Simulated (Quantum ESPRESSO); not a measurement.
# ZrS2 (P-3m1): modes at Γ and the response to a field, part 4 of 4

Which modes does ZrS2 (P-3m1) have at the zone centre?

Quantum ESPRESSO 7.5; DFT LDA, scalar-relativistic, plane waves, PseudoDojo norm-conserving pseudopotentials.

So far, highest mode moved by the LO-TO term (cm⁻¹): step 8 (the LO-TO splitting (1 0 0)) 323. The relaxed cell has a = 3.593, c = 5.635 Å (conventional setting).

## 9. The LO-TO splitting (0 0 1)

File dynmat.in:

```
&INPUT
  fildyn = 'g.dyn'
  asr    = 'crystal'
  fileig = 'dynmat.eig'
  q(1)   = 0.0
  q(2)   = 0.0
  q(3)   = 1.0
/
```

Launch:

```bash
> dynmat.x -in dynmat.in > dynmat.out
```

The program printed:

```text
[banner, memory and clock lines left out]
Program DYNMAT v.7.5

     Reading Dynamical Matrix from file g.dyn
     ...Force constants read
     ...epsilon and Z* read
     Acoustic Sum Rule: || Z*(ASR) - Z*(orig)|| =    7.050258E-02
     Acoustic Sum Rule: ||dyn(ASR) - dyn(orig)||=    9.458719E-06

     Polarizability (A^3 units)
     multiply by 0.214675 for Clausius-Mossotti correction
        65.758831   -0.000000    0.000000
        -0.000000   65.758831   -0.000000
         0.000000    0.000000   33.561683

     IR activities are in (D/A)^2/amu units

# mode   [cm-1]    [THz]      IR
    1     -0.00   -0.0000    0.0000
    2     -0.00   -0.0000    0.0000
    3      0.00    0.0000    0.0000
    4    164.30    4.9257   32.3348
    5    164.30    4.9257   32.3348
    6    255.70    7.6658    0.0000
    7    255.70    7.6658    0.0000
    8    322.06    9.6551    0.0000
    9    347.42   10.4155    3.1752

[end of the log left out, with the tail of the file of modes that dynmat.x writes under the same name]
```

Wall time 0.47 s (1 thread of Arm Neoverse V2, shared host).

This step gave:

| Item | Value |
| --- | --- |
| highest mode moved by the LO-TO term | 347.4 cm⁻¹ |

Zone-centre frequencies as printed; negative means imaginary. Modes:

```
mode  frequency (cm⁻¹)
   1                 0
   2                 0
   3                 0
   4             164.3
   5             164.3
   6             255.7
   7             255.7
   8             322.1
   9             347.4
```

The field moves one mode, from 327 to 347 cm⁻¹; the others stay.

## 10. Modes along a direction of q (1 1 1)

File dynmat.in:

```
&INPUT
  fildyn = 'g.dyn'
  asr    = 'crystal'
  fileig = 'dynmat.eig'
  q(1)   = 1.0
  q(2)   = 1.0
  q(3)   = 1.0
/
```

Launch:

```bash
> dynmat.x -in dynmat.in > dynmat.out
```

The program printed:

```text
[banners, grids, parts of the stress and lines that vanish by symmetry left out]
[banner, memory and clock lines left out]
Program DYNMAT v.7.5

     Reading Dynamical Matrix from file g.dyn
     ...Force constants read
     ...epsilon and Z* read
     Acoustic Sum Rule: || Z*(ASR) - Z*(orig)|| =    7.050258E-02
     Acoustic Sum Rule: ||dyn(ASR) - dyn(orig)||=    9.458719E-06

     Polarizability (A^3 units)
     multiply by 0.214675 for Clausius-Mossotti correction
        65.758831   -0.000000    0.000000
        -0.000000   65.758831   -0.000000
         0.000000    0.000000   33.561683

     IR activities are in (D/A)^2/amu units

# mode   [cm-1]    [THz]      IR
    1     -0.00   -0.0000    0.0000
    2      0.00    0.0000    0.0000
[...]
8    322.06    9.6551    0.0000
    9    340.85   10.2184    8.5989

[end of the log left out, with the tail of the file of modes that dynmat.x writes under the same name]
```

The job ended after 0.47 s (1 thread).

Numbers from this step:

| Quantity | Value |
| --- | --- |
| highest mode moved by the LO-TO term | 340.9 cm⁻¹ |

Zone-centre frequencies as printed; negative means imaginary. Modes:

```
mode  frequency (cm⁻¹)
   1                 0
   2                 0
   3                 0
   4             164.3
   5             255.7
   6             255.7
   7             285.4
   8             322.1
   9             340.9
```

The field moves 2 modes; the highest of them now lies at 341 cm⁻¹, where the highest that moved away lay at 327.

## 11. What came out

* space group after relaxation: P-3m1
* volume per atom: 21.0 Å³
* gap on the k-mesh: 0.481 eV
* highest optical zone-centre mode (no LO-TO term): 326.7 cm⁻¹
* lowest optical zone-centre mode: 164.3 cm⁻¹
* highest mode moved by the LO-TO term (probably not converged in the k mesh): 347.4 cm⁻¹
* mean high-frequency dielectric constant (probably not converged in the k mesh): 12.0
* largest Born charge in size (third of the trace) (probably not converged in the k mesh): 5.58 e
* mean static dielectric constant (probably not converged in the k mesh): 39.3
* imaginary optical modes at the zone centre (no q mesh in this session): none

**Reading.** At the LDA level the optical modes of ZrS2 (P-3m1) at the zone centre (no LO-TO term) run from 164 to 327 cm⁻¹. Along the directions run, the highest mode that the macroscopic field moves lies at 347 cm⁻¹. Lattice motion raises the mean dielectric constant from 11.97 to 39.34. The Born charges miss their sum rule by 0.086 e, a sign that the k mesh or the cutoff is short for the field response. ε∞, the Born charges and what follows from them are probably not converged in the k mesh. Of the 6 optical modes, 3 are infrared active alone and 3 are Raman active alone; inversion symmetry keeps the two sets apart. Left out of this account: PBE with PseudoDojo NC, since it is gradient-corrected and no frozen-mode check or second program bears its response out. What is said of the levels holds for those shown. These are harmonic frequencies at zero temperature: anharmonic shifts and linewidths and thermal expansion are left out. The relaxation ran at 58 Ry, under the 70 Ry recommended for these files; the stress of so short a basis can leave the cell about one per cent too small. The structure comes from a database and need not be the phase that is stable at ambient conditions.

Calculation against experiment:

```
                           quantity  measured  LDA PseudoDojo norm-conserving, Quantum ESPRESSO
             lattice constant a (Å)     3.663                                    3.593 (-1.9 %)
             lattice constant c (Å)     5.821                                    5.635 (-3.2 %)
  band gap (gap on the k-mesh) (eV)      1.68                                   0.48 (-1.20 eV)
     Raman mode, Eg in-plane (cm⁻¹)     248.8                                      256 (+2.8 %)
Raman mode, A1g out-of-plane (cm⁻¹)     332.7                                      322 (-3.2 %)
```

Measured values from arxiv:2212.01429 (2022), arxiv:2210.12074 (2022) and pmc:11193816 (2024).

**Verdict.** The lattice constant a is off by -1.9 %: a clear miss. The lattice constant c is off by -3.2 %: a clear miss. The band gap is off by -1.20 eV. Local and semilocal functionals usually give gaps below the measured ones. The computed gap is read on a k-mesh, which can miss the band edges. Zero-point and thermal motion shift the measured gap. The Raman mode is off by +2.8 %: good agreement. The Raman mode is off by -3.2 %: fair agreement. The grades are ours: good and fair within 0.7 and 1.5 % for the lattice constant a, 0.8 and 2 % for the lattice constant c and 3 and 7 % for the Raman mode. For lattice constants and Raman mode the calculation has a static lattice, without zero-point motion or thermal expansion. Limits of convergence are named above.

[Host names and launcher messages were left out of these logs when they were recorded.]

[Logs are printed without paths, hosts, clocks, repeated set-up lines and the standing remarks that a program may print on its own settings, such as how far it seeks lower states.]

[Hosts, paths, dates, database ids (printed as entryN), source tags and the programs' standing remarks are cut or masked in the printed files.]
